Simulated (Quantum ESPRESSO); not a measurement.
# Magnetic state of LaCo2P2 from several starts

Does LaCo2P2 prefer parallel or opposed moments?

Program: Quantum ESPRESSO 7.5. Level of theory: PBEsol; plane waves with GBRV 1.5 PBEsol potentials, no spin-orbit coupling. Results are calculated unless marked as measured.

The experiments to compare with:

“Co-existence of short- and long-range magnetic order in LaCo2P2” (2021, arxiv:2107.02560) quotes from earlier work for LaCo2P2, tetragonal ThCr2Si2-type (polycrystalline, earlier study): moment (ordered moment per Co, perpendicular to [001]) 0.44 ± 0.03 μB [Literature value from an earlier neutron study; in-plane direction not resolved by powder …].

This is a report of a sequence of runs, with most program output left out.

## (1) Set-up

The structure is tetragonal, space group I4/mmm (No. 139). The conventional cell has a = 3.800 Å, b = 3.800 Å, c = 11.014 Å, α = 90.00°, β = 90.00°, γ = 90.00°. Nearest to La lie 8 P at 3.15 Å and 8 Co at 3.35 Å. Co has 4 P at 2.20 Å and 4 Co at 2.69 Å and 4 La at 3.35 Å nearest. Nearest to P lie 4 Co at 2.20 Å and 4 La at 3.15 Å. Farther neighbours are not listed.

The cell comes from Materials Project 2023-11-01, a database of computed structures, and need not be the stable phase.

## (2) Run 1, typed as ferro ++

The signs are those of the starting moments on the seeded atoms, the atoms that are given a moment.

File pw.in:

```
&CONTROL
  calculation = 'scf'
  prefix = 'pwscf'
  outdir = './tmp'
  pseudo_dir = './pseudo'
  disk_io = 'nowf'
/
&SYSTEM
  ibrav = 0
  celldm(1) = 8
  nat = 5
  ntyp = 3
  ecutwfc = 40
  ecutrho = 280
  nbnd = 39
  occupations = 'smearing'
  smearing = 'fd'
  degauss = 0.00734986
  nspin = 2
  starting_magnetization(1) = 0
  starting_magnetization(2) = 0.1176
  starting_magnetization(3) = 0
/
&ELECTRONS
  conv_thr = 1d-08
  electron_maxstep = 150
  mixing_beta = 0.3
/
ATOMIC_SPECIES
La    138.9055 la_pbesol_v1.uspp.F.UPF
Co     58.9332 co_pbesol_v1.2.uspp.F.UPF
P      30.9738 p_pbesol_v1.5.uspp.F.UPF
CELL_PARAMETERS alat
  -0.4488546757941    0.4488546757941    1.3008520395518
   0.4488546757941   -0.4488546757941    1.3008520395518
   0.4488546757941    0.4488546757941   -1.3008520395518
ATOMIC_POSITIONS crystal
La      0.0000000000    0.0000000000    0.0000000000
Co      0.7500000000    0.2500000000    0.5000000000
Co      0.2500000000    0.7500000000    0.5000000000
P       0.3503490900    0.3503490900    0.0000000000
P       0.6496509100    0.6496509100    0.0000000000
K_POINTS automatic
14 14 14 0 0 0
```

Started as:

```bash
OMP_NUM_THREADS=1 mpirun -n 4 pw.x -nk 4 -in pw.in > pw.out
```

It took 33 min on 4 MPI ranks of Intel Xeon at 2.50GHz (Skylake/Cascade Lake), shared host; peak memory 1.6 GiB; 1.9 h of CPU time.

Spin moment in the atom's sphere by atom:

```tsv
atom	spin moment in the atom's sphere (μB)
La1	0.011
Co2	0.463
Co3	0.463
P4	0.004
P5	0.004
```

Numbers from this step:

| Quantity | Value |
| --- | --- |
| smearing term TS | 0.1259 eV |
| magnetization | 0.961 μB |
| absolute magnetization | 1.06 μB |
| final state | ferromagnetic |

## (3) Start 2: antiferro +−

pw.in, as its differences from that of step 2:

```diff
@@ -11,6 +11,6 @@
   nat = 5
-  ntyp = 3
+  ntyp = 4
   ecutwfc = 40
   ecutrho = 280
-  nbnd = 39
+  nbnd = 37
   occupations = 'smearing'
@@ -21,3 +21,4 @@
   starting_magnetization(2) = 0.1176
-  starting_magnetization(3) = 0
+  starting_magnetization(3) = -0.1176
+  starting_magnetization(4) = 0
 /
@@ -30,3 +31,4 @@
 La    138.9055 la_pbesol_v1.uspp.F.UPF
-Co     58.9332 co_pbesol_v1.2.uspp.F.UPF
+Co1    58.9332 co_pbesol_v1.2.uspp.F.UPF
+Co2    58.9332 co_pbesol_v1.2.uspp.F.UPF
 P      30.9738 p_pbesol_v1.5.uspp.F.UPF
@@ -38,4 +40,4 @@
 La      0.0000000000    0.0000000000    0.0000000000
-Co      0.7500000000    0.2500000000    0.5000000000
-Co      0.2500000000    0.7500000000    0.5000000000
+Co1     0.7500000000    0.2500000000    0.5000000000
+Co2     0.2500000000    0.7500000000    0.5000000000
 P       0.3503490900    0.3503490900    0.0000000000
```

The job ended after 38 min (4 MPI ranks; peak memory 1.6 GiB).

Spin moment in the atom's sphere by atom:

```tsv
atom	spin moment in the atom's sphere (μB)
La1	0.0000
Co2	0.0001
Co3	0.0001
P4	0.0000
P5	0.0000
```

Read from the output:

- smearing term TS: 0.1700 eV
- magnetization: 0 μB
- absolute magnetization: 0 μB
- final state: non-magnetic

## (4) Ranking

An order is kept where moments of 0.15 μB or more survive with the typed signs; meshes match where a doubled cell samples the same k points as the first cell.

Orders:

```tsv
start	final state	typed order kept	energy over the lowest (meV a seeded atom)	largest site moment (μB)	net moment (μB a cell of the first run)	mesh matched	CPU time (s)
ferro ++	ferromagnetic	yes	0	0.4629	0.9613	yes	6702
antiferro +-	non-magnetic	no	8.602	0	0	yes	8670
```

## (5) Summary of results

* lowest state found: ferromagnetic (from ferro ++)
* largest site moment: 0.463 μB
* state without moments: 8.60 meV a seeded atom higher

**Reading.** At this level spin polarisation gains little. 1 start lost its moments. This is the lowest of 2 collinear or spinless starts, no proof of the ground state. A computed site moment is spin alone and hangs on the region that is counted: the program's spheres do not touch and miss the tail of the moment. Measured moments hold any orbital part as well, and belong to the order of the sample, which need not be the order of this run. Energies are free energies at an electronic temperature of 1160 K, which lowers moments and differences where the moments are itinerant.

Calculation against experiment:

| quantity | measured | in the sphere |
| --- | --- | --- |
| moment (Co) (μB) | 0.44 | 0.46 (+5.2 %) |

Measured values from arxiv:2107.02560 (2021).

Verdict: The moment is off by +5.2 %. No cell relaxation is part of this session.

[Logs and program files are shortened in this print: banners, set-up blocks, solver, clock and traceback lines can be left out without a mark of their own.]

[Logs are printed without paths, hosts, clocks, repeated set-up lines and the standing remarks that a program may print on its own settings, such as how far it seeks lower states.]

[Hosts, paths, dates, database ids (printed as entryN), source tags and the programs' standing remarks are cut or masked in the printed files.]

[Where a cell is said to come from a database of computed structures, the database is the Materials Project.]
